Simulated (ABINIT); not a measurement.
# Beyond one shot: NaCl (Fm-3m), part 3 of 4

How far does self-consistency move the gap of NaCl (Fm-3m)?

ABINIT 10.8.3; PBE and many-body steps on it, plane waves. Known limits of the many-body steps: not at the basis limit; coarse k mesh.

So far. Step 11 (QSGW, cycle 3): Against the cycle before, the gap moves by +0.265 eV.

The database entry behind the starting cell differs from later determinations by our own check (an axis about 0.4 % short against later determinations), so it need not match the best structure at ambient conditions.

## (14) QSGW, cycle 4

This step: QSGW on PBE, plane waves, norm-conserving pseudopotentials.

run.abi

```
acell 3*1.0 Angstrom
rprim 
  0.000000000000 2.810000000000 2.810000000000
  2.810000000000 0.000000000000 2.810000000000
  2.810000000000 2.810000000000 0.000000000000
ntypat 2
znucl 11 17
natom 2
typat 1 2
xred 
  0.000000000000 0.000000000000 0.000000000000
  0.500000000000 0.500000000000 0.500000000000
pp_dirpath "pseudos"
pseudos "Na.upf, Cl.upf"
ecut 38
ngkpt 4 4 4
nshiftk 1
shiftk 0 0 0
kptopt 1
chksymbreak 0
istwfk *1
occopt 1
irdwfk 1
optdriver 4
nband 80
gwcalctyp 28
ecutsigx 38
symsigma 0
nkptgw 8
kptgw 
  0.0000000000 0.0000000000 0.0000000000
  0.2500000000 0.0000000000 0.0000000000
  0.5000000000 0.0000000000 0.0000000000
  0.2500000000 0.2500000000 0.0000000000
  0.5000000000 0.2500000000 0.0000000000
  -0.2500000000 0.2500000000 0.0000000000
  0.5000000000 0.5000000000 0.0000000000
  -0.2500000000 0.5000000000 0.2500000000
bdgw 
  1 30
  1 30
  1 30
  1 30
  1 30
  1 30
  1 30
  1 30
ecuteps 5
irdscr 1
ppmodel 1
irdqps 1
rhoqpmix 0.3
indata_prefix "in"
outdata_prefix "out"
tmpdata_prefix "tmp"
```

Run with:

```sh
> OMP_NUM_THREADS=1 mpirun -n 8 abinit run.abi > log
```

The program printed:

```text
.Version 10.8.3 of ABINIT. v10.8.2 released Aug 2026.

 Symmetries : space group Fm -3 m (#225); Bravais cF (face-center cubic)
[... echo of the input left out ...]
== DATASET  1 ==================================================================
-   mpi_nproc: 8, omp_nthreads: 1 (-1 if OMP is not activated)

--- !DatasetInfo
iteration_state: {dtset: 1, }
dimensions: {natom: 2, nkpt: 8, mband: 80, nsppol: 1, nspinor: 1, nspden: 1, mpw: 3383, }
cutoff_energies: {ecut:  38.0, pawecutdg:  -1.0, }
[...]
.  kptgw no:  3; Maximum DeltaE = ( -13.369   0.443) for band index:  1
[...]
.  kptgw no:  7; Maximum DeltaE = (  -8.236  -0.333) for band index:  1
.  kptgw no:  8; Maximum DeltaE = ( -13.243   0.352) for band index:  1

== END DATASET(S) ==============================================================
================================================================================

 -outvars: echo values of variables after computation  --------
           etotal      0.0000000000E+00
            nband          80
             nkpt           8
          spgroup         225
 [... the other variables as echoed above ...]

 Calculation completed.
```

It took 80 s on 8 MPI ranks of AMD EPYC 9R45, shared host; peak memory 4.3 GiB.

This step gave:

```yaml
quasiparticle_gap_on_the_mesh: 9.391 eV
gap_of_the_density_functional_on_the_mesh: 5.150 eV
k_of_the_valence_top: 0, 0, 0
k_of_the_conduction_bottom: 0, 0, 0
least_direct_quasiparticle_gap_on_the_computed_points: 9.391 eV
```

Against the cycle before, the gap moves by +0.045 eV.

## (15) Screening, 4×4×4 mesh, 80 bands, screening to 136.1 eV

This step: RPA screening on PBE, plane waves, norm-conserving pseudopotentials.

run.abi

```
acell 3*1.0 Angstrom
rprim 
  0.000000000000 2.810000000000 2.810000000000
  2.810000000000 0.000000000000 2.810000000000
  2.810000000000 2.810000000000 0.000000000000
ntypat 2
znucl 11 17
natom 2
typat 1 2
xred 
  0.000000000000 0.000000000000 0.000000000000
  0.500000000000 0.500000000000 0.500000000000
pp_dirpath "pseudos"
pseudos "Na.upf, Cl.upf"
ecut 38
ngkpt 4 4 4
nshiftk 1
shiftk 0 0 0
kptopt 1
chksymbreak 0
istwfk *1
occopt 1
irdwfk 1
optdriver 3
nband 80
ecuteps 5
inclvkb 2
awtr 1
symchi 1
gwcalctyp 28
mbpt_sciss 4.535 eV
nqptdm 1
qptdm 
  0 0 0
indata_prefix "in"
outdata_prefix "out"
tmpdata_prefix "tmp"
```

The program printed:

```text
.Version 10.8.3 of ABINIT. v10.8.2 released Aug 2026.

 Symmetries : space group Fm -3 m (#225); Bravais cF (face-center cubic)
[... echo of the input left out ...]
== DATASET  1 ==================================================================
-   mpi_nproc: 8, omp_nthreads: 1 (-1 if OMP is not activated)

--- !DatasetInfo
iteration_state: {dtset: 1, }
dimensions: {natom: 2, nkpt: 8, mband: 80, nsppol: 1, nspinor: 1, nspden: 1, mpw: 3383, }
cutoff_energies: {ecut:  38.0, pawecutdg:  -1.0, }
[...]
[... chi0 elements left out ...]
 For q-point:  0.000010 0.000020 0.000030
  dielectric constant =   1.9904
  dielectric constant without local fields =   2.2362

  Average fulfillment of the sum rule on Im[epsilon] for q-point    1 :     63.33  [%]
[... wings left out ...]
== END DATASET(S) ==============================================================
================================================================================

 -outvars: echo values of variables after computation  --------
           etotal      0.0000000000E+00
            nband          80
             nkpt           8
          spgroup         225
 [... the other variables as echoed above ...]

 Calculation completed.
```

The job ended after 2.3 s (8 MPI ranks; peak memory 0.16 GiB; 17 s of CPU time).

This step gave:

```yaml
eps_infinity_with_local_fields_on_this_mesh_along_the_program_s_q_direction: 1.990
the_same_without_local_fields: 2.236
plasma_frequency: 22.30 eV
plane_waves_in_the_screening_matrix: 169
```

This screening uses the functional's bands under a rigid shift, the mean opening of the cycle before.

## (16) Screening, 4×4×4 mesh, 80 bands, screening to 136.1 eV

This step: RPA screening on PBE from quasiparticle energies and orbitals, plane waves, norm-conserving pseudopotentials.

run.abi: that of step 15 with these lines changed.

```diff
@@ -29,7 +29,13 @@
 symchi 1
+irdqps 1
 gwcalctyp 28
-mbpt_sciss 4.535 eV
-nqptdm 1
+nqptdm 7
 qptdm 
-  0 0 0
+  0.2500000000 0.0000000000 0.0000000000
+  0.5000000000 0.0000000000 0.0000000000
+  0.2500000000 0.2500000000 0.0000000000
+  0.5000000000 0.2500000000 0.0000000000
+  -0.2500000000 0.2500000000 0.0000000000
+  0.5000000000 0.5000000000 0.0000000000
+  -0.2500000000 0.5000000000 0.2500000000
 indata_prefix "in"
```

mrgscr.stdin

```
2
merged
q0_SCR
out_SCR
1
```

Run with:

```sh
> OMP_NUM_THREADS=1 mpirun -n 8 abinit run.abi > log; mrgscr < mrgscr.stdin
```

The program printed:

```text
.Version 10.8.3 of ABINIT. v10.8.2 released Aug 2026.

 Symmetries : space group Fm -3 m (#225); Bravais cF (face-center cubic)
[... echo of the input left out ...]
== DATASET  1 ==================================================================
-   mpi_nproc: 8, omp_nthreads: 1 (-1 if OMP is not activated)

--- !DatasetInfo
iteration_state: {dtset: 1, }
dimensions: {natom: 2, nkpt: 8, mband: 80, nsppol: 1, nspinor: 1, nspden: 1, mpw: 3383, }
cutoff_energies: {ecut:  38.0, pawecutdg:  -1.0, }
[...]
q-point number  1        q = ( 0.250000, 0.000000, 0.000000) [r.l.u.]
--------------------------------------------------------------------------------
[... chi0 elements left out ...]
  Average fulfillment of the sum rule on Im[epsilon] for q-point    2 :     82.62  [%]

--------------------------------------------------------------------------------
  q-point number  2        q = ( 0.500000, 0.000000, 0.000000) [r.l.u.]
--------------------------------------------------------------------------------
[... chi0 elements left out ...]
  Average fulfillment of the sum rule on Im[epsilon] for q-point    3 :     75.34  [%]

 [... 5 further q-points ...]
```

It took 4.6 s on 8 MPI ranks; peak memory 1.2 GiB; 35 s of CPU time.

This step gave:

| Quantity | Value |
| --- | --- |
| plasma frequency | 22.30 eV |
| plane waves in the screening matrix | 169 |

This screening reads the quasiparticle levels of the cycle before.

## (17) QSGW, cycle 5

This step: QSGW on PBE, plane waves, norm-conserving pseudopotentials.

run.abi: that of step 16 with these lines changed.

```diff
@@ -23,12 +23,10 @@
 irdwfk 1
-optdriver 3
+optdriver 4
 nband 80
-ecuteps 5
-inclvkb 2
-awtr 1
-symchi 1
-irdqps 1
 gwcalctyp 28
-nqptdm 7
-qptdm 
+ecutsigx 38
+symsigma 0
+nkptgw 8
+kptgw 
+  0.0000000000 0.0000000000 0.0000000000
   0.2500000000 0.0000000000 0.0000000000
@@ -40,2 +38,16 @@
   -0.2500000000 0.5000000000 0.2500000000
+bdgw 
+  1 30
+  1 30
+  1 30
+  1 30
+  1 30
+  1 30
+  1 30
+  1 30
+ecuteps 5
+irdscr 1
+ppmodel 1
+irdqps 1
+rhoqpmix 0.3
 indata_prefix "in"
```

Run with:

```sh
> OMP_NUM_THREADS=1 mpirun -n 8 abinit run.abi > log
```

The program printed:

```text
.Version 10.8.3 of ABINIT. v10.8.2 released Aug 2026.

 Symmetries : space group Fm -3 m (#225); Bravais cF (face-center cubic)
[... echo of the input left out ...]
== DATASET  1 ==================================================================
-   mpi_nproc: 8, omp_nthreads: 1 (-1 if OMP is not activated)

--- !DatasetInfo
iteration_state: {dtset: 1, }
dimensions: {natom: 2, nkpt: 8, mband: 80, nsppol: 1, nspinor: 1, nspden: 1, mpw: 3383, }
cutoff_energies: {ecut:  38.0, pawecutdg:  -1.0, }
[...]
.  kptgw no:  3; Maximum DeltaE = (  12.861   1.339) for band index:  1
[...]
.  kptgw no:  7; Maximum DeltaE = (  -3.334  -8.381) for band index:  1
.  kptgw no:  8; Maximum DeltaE = (  17.396   0.395) for band index:  1

== END DATASET(S) ==============================================================
================================================================================

 -outvars: echo values of variables after computation  --------
           etotal      0.0000000000E+00
            nband          80
             nkpt           8
          spgroup         225
 [... the other variables as echoed above ...]

 Calculation completed.
```

It took 79 s on 8 MPI ranks; peak memory 4.3 GiB; 11 min of CPU time.

Numbers from this step:

```
quasiparticle gap on the mesh                         : 9.282 eV
gap of the density functional on the mesh             : 5.150 eV
k of the valence top                                  : 0, 0, 0
k of the conduction bottom                            : 0, 0, 0
least direct quasiparticle gap on the computed points : 9.282 eV
```

Against the cycle before, the gap moves by −0.109 eV.

## (18) Screening, 4×4×4 mesh, 80 bands, screening to 136.1 eV

This step: RPA screening on PBE, plane waves, norm-conserving pseudopotentials.

run.abi

```
acell 3*1.0 Angstrom
rprim 
  0.000000000000 2.810000000000 2.810000000000
  2.810000000000 0.000000000000 2.810000000000
  2.810000000000 2.810000000000 0.000000000000
ntypat 2
znucl 11 17
natom 2
typat 1 2
xred 
  0.000000000000 0.000000000000 0.000000000000
  0.500000000000 0.500000000000 0.500000000000
pp_dirpath "pseudos"
pseudos "Na.upf, Cl.upf"
ecut 38
ngkpt 4 4 4
nshiftk 1
shiftk 0 0 0
kptopt 1
chksymbreak 0
istwfk *1
occopt 1
irdwfk 1
optdriver 3
nband 80
ecuteps 5
inclvkb 2
awtr 1
symchi 1
gwcalctyp 28
mbpt_sciss 4.522 eV
nqptdm 1
qptdm 
  0 0 0
indata_prefix "in"
outdata_prefix "out"
tmpdata_prefix "tmp"
```

The program printed:

```text
.Version 10.8.3 of ABINIT. v10.8.2 released Aug 2026.

 Symmetries : space group Fm -3 m (#225); Bravais cF (face-center cubic)
[... echo of the input left out ...]
== DATASET  1 ==================================================================
-   mpi_nproc: 8, omp_nthreads: 1 (-1 if OMP is not activated)

--- !DatasetInfo
iteration_state: {dtset: 1, }
dimensions: {natom: 2, nkpt: 8, mband: 80, nsppol: 1, nspinor: 1, nspden: 1, mpw: 3383, }
cutoff_energies: {ecut:  38.0, pawecutdg:  -1.0, }
[...]
[... chi0 elements left out ...]
 For q-point:  0.000010 0.000020 0.000030
  dielectric constant =   1.9912
  dielectric constant without local fields =   2.2373

  Average fulfillment of the sum rule on Im[epsilon] for q-point    1 :     63.30  [%]
[... wings left out ...]
== END DATASET(S) ==============================================================
================================================================================

 -outvars: echo values of variables after computation  --------
           etotal      0.0000000000E+00
            nband          80
             nkpt           8
          spgroup         225
 [... the other variables as echoed above ...]

 Calculation completed.
```

Elapsed: 2.3 s, on 8 MPI ranks; peak memory 0.16 GiB; 17 s of CPU time.

Numbers from this step:

| Quantity | Value |
| --- | --- |
| ε∞ with local fields, on this mesh, along the program's q direction | 1.991 |
| the same without local fields | 2.237 |
| plasma frequency | 22.30 eV |
| plane waves in the screening matrix | 169 |

This screening uses the functional's bands under a rigid shift, the mean opening of the cycle before.

## (19) Screening, 4×4×4 mesh, 80 bands, screening to 136.1 eV

This step: RPA screening on PBE from quasiparticle energies and orbitals, plane waves, norm-conserving pseudopotentials.

run.abi: that of step 18 with these lines changed.

```diff
@@ -29,7 +29,13 @@
 symchi 1
+irdqps 1
 gwcalctyp 28
-mbpt_sciss 4.522 eV
-nqptdm 1
+nqptdm 7
 qptdm 
-  0 0 0
+  0.2500000000 0.0000000000 0.0000000000
+  0.5000000000 0.0000000000 0.0000000000
+  0.2500000000 0.2500000000 0.0000000000
+  0.5000000000 0.2500000000 0.0000000000
+  -0.2500000000 0.2500000000 0.0000000000
+  0.5000000000 0.5000000000 0.0000000000
+  -0.2500000000 0.5000000000 0.2500000000
 indata_prefix "in"
```

mrgscr.stdin is that of step 16.

Run with:

```sh
> OMP_NUM_THREADS=1 mpirun -n 8 abinit run.abi > log; mrgscr < mrgscr.stdin
```

The program printed:

```text
.Version 10.8.3 of ABINIT. v10.8.2 released Aug 2026.

 Symmetries : space group Fm -3 m (#225); Bravais cF (face-center cubic)
[... echo of the input left out ...]
== DATASET  1 ==================================================================
-   mpi_nproc: 8, omp_nthreads: 1 (-1 if OMP is not activated)

--- !DatasetInfo
iteration_state: {dtset: 1, }
dimensions: {natom: 2, nkpt: 8, mband: 80, nsppol: 1, nspinor: 1, nspden: 1, mpw: 3383, }
cutoff_energies: {ecut:  38.0, pawecutdg:  -1.0, }
[...]
q-point number  1        q = ( 0.250000, 0.000000, 0.000000) [r.l.u.]
--------------------------------------------------------------------------------
[... chi0 elements left out ...]
  Average fulfillment of the sum rule on Im[epsilon] for q-point    2 :     82.38  [%]

--------------------------------------------------------------------------------
  q-point number  2        q = ( 0.500000, 0.000000, 0.000000) [r.l.u.]
--------------------------------------------------------------------------------
[... chi0 elements left out ...]
  Average fulfillment of the sum rule on Im[epsilon] for q-point    3 :     75.00  [%]

 [... 5 further q-points ...]
```

Run time: 4.6 s. Hardware: 8 MPI ranks; peak memory 1.2 GiB; 35 s of CPU time.

Numbers from this step:

* plasma frequency: 22.30 eV
* plane waves in the screening matrix: 169

This screening reads the quasiparticle levels of the cycle before.

## (20) QSGW, cycle 6

This step: QSGW on PBE, plane waves, norm-conserving pseudopotentials.

run.abi: that of step 19 with these lines changed.

```diff
@@ -23,12 +23,10 @@
 irdwfk 1
-optdriver 3
+optdriver 4
 nband 80
-ecuteps 5
-inclvkb 2
-awtr 1
-symchi 1
-irdqps 1
 gwcalctyp 28
-nqptdm 7
-qptdm 
+ecutsigx 38
+symsigma 0
+nkptgw 8
+kptgw 
+  0.0000000000 0.0000000000 0.0000000000
   0.2500000000 0.0000000000 0.0000000000
@@ -40,2 +38,16 @@
   -0.2500000000 0.5000000000 0.2500000000
+bdgw 
+  1 30
+  1 30
+  1 30
+  1 30
+  1 30
+  1 30
+  1 30
+  1 30
+ecuteps 5
+irdscr 1
+ppmodel 1
+irdqps 1
+rhoqpmix 0.3
 indata_prefix "in"
```

Run with:

```sh
> OMP_NUM_THREADS=1 mpirun -n 8 abinit run.abi > log
```

The program printed:

```text
.Version 10.8.3 of ABINIT. v10.8.2 released Aug 2026.

 Symmetries : space group Fm -3 m (#225); Bravais cF (face-center cubic)
[... echo of the input left out ...]
== DATASET  1 ==================================================================
-   mpi_nproc: 8, omp_nthreads: 1 (-1 if OMP is not activated)

--- !DatasetInfo
iteration_state: {dtset: 1, }
dimensions: {natom: 2, nkpt: 8, mband: 80, nsppol: 1, nspinor: 1, nspden: 1, mpw: 3383, }
cutoff_energies: {ecut:  38.0, pawecutdg:  -1.0, }
[...]
.  kptgw no:  3; Maximum DeltaE = ( -12.565   0.220) for band index:  1
[...]
.  kptgw no:  7; Maximum DeltaE = (  19.228  -0.911) for band index:  1
.  kptgw no:  8; Maximum DeltaE = ( -17.458   0.037) for band index:  1

== END DATASET(S) ==============================================================
================================================================================

 -outvars: echo values of variables after computation  --------
           etotal      0.0000000000E+00
            nband          80
             nkpt           8
          spgroup         225
 [... the other variables as echoed above ...]

 Calculation completed.
```

Elapsed: 79 s, on 8 MPI ranks; peak memory 4.3 GiB.

This step gave:

```yaml
quasiparticle_gap_on_the_mesh: 9.472 eV
gap_of_the_density_functional_on_the_mesh: 5.150 eV
k_of_the_valence_top: 0, 0, 0
k_of_the_conduction_bottom: 0, 0, 0
least_direct_quasiparticle_gap_on_the_computed_points: 9.472 eV
```

Against the cycle before, the gap moves by +0.190 eV.

## (21) Screening, 4×4×4 mesh, 80 bands, screening to 136.1 eV

This step: RPA screening on PBE, plane waves, norm-conserving pseudopotentials.

run.abi

```
acell 3*1.0 Angstrom
rprim 
  0.000000000000 2.810000000000 2.810000000000
  2.810000000000 0.000000000000 2.810000000000
  2.810000000000 2.810000000000 0.000000000000
ntypat 2
znucl 11 17
natom 2
typat 1 2
xred 
  0.000000000000 0.000000000000 0.000000000000
  0.500000000000 0.500000000000 0.500000000000
pp_dirpath "pseudos"
pseudos "Na.upf, Cl.upf"
ecut 38
ngkpt 4 4 4
nshiftk 1
shiftk 0 0 0
kptopt 1
chksymbreak 0
istwfk *1
occopt 1
irdwfk 1
optdriver 3
nband 80
ecuteps 5
inclvkb 2
awtr 1
symchi 1
gwcalctyp 28
mbpt_sciss 4.530 eV
nqptdm 1
qptdm 
  0 0 0
indata_prefix "in"
outdata_prefix "out"
tmpdata_prefix "tmp"
```

The program printed:

```text
.Version 10.8.3 of ABINIT. v10.8.2 released Aug 2026.

 Symmetries : space group Fm -3 m (#225); Bravais cF (face-center cubic)
[... echo of the input left out ...]
== DATASET  1 ==================================================================
-   mpi_nproc: 8, omp_nthreads: 1 (-1 if OMP is not activated)

--- !DatasetInfo
iteration_state: {dtset: 1, }
dimensions: {natom: 2, nkpt: 8, mband: 80, nsppol: 1, nspinor: 1, nspden: 1, mpw: 3383, }
cutoff_energies: {ecut:  38.0, pawecutdg:  -1.0, }
[...]
[... chi0 elements left out ...]
 For q-point:  0.000010 0.000020 0.000030
  dielectric constant =   1.9907
  dielectric constant without local fields =   2.2366

  Average fulfillment of the sum rule on Im[epsilon] for q-point    1 :     63.32  [%]
[... wings left out ...]
== END DATASET(S) ==============================================================
================================================================================

 -outvars: echo values of variables after computation  --------
           etotal      0.0000000000E+00
            nband          80
             nkpt           8
          spgroup         225
 [... the other variables as echoed above ...]

 Calculation completed.
```

It took 2.3 s on 8 MPI ranks; peak memory 0.16 GiB; 17 s of CPU time.

Numbers from this step:

```yaml
eps_infinity_with_local_fields_on_this_mesh_along_the_program_s_q_direction: 1.991
the_same_without_local_fields: 2.237
plasma_frequency: 22.30 eV
plane_waves_in_the_screening_matrix: 169
```

This screening uses the functional's bands under a rigid shift, the mean opening of the cycle before.

[end of part 3 of 4]

[Paths, hosts, dates, memory and timing lines, banners, echoed tables and standing remarks are left out of the program output.]

[Logs are printed without paths, hosts, clocks, repeated set-up lines and the standing remarks that a program may print on its own settings, such as how far it seeks lower states.]

[Runs of the session that timed out or met a known fault of the program may be left out.]

[Hosts, paths, dates, database ids (printed as entryN), source tags and the programs' standing remarks are cut or masked in the printed files.]

[G0W0 gaps are taken among the corrected bands and points alone; a level outside them can change the order at an edge.]

[Where the unnamed code stands beside ABINIT at settings called matched, ABINIT's density can come from a denser mesh and the files from another edition; pairs whose starting gaps differed by over 0.03 eV were left out, so agreement reads better than it is.]
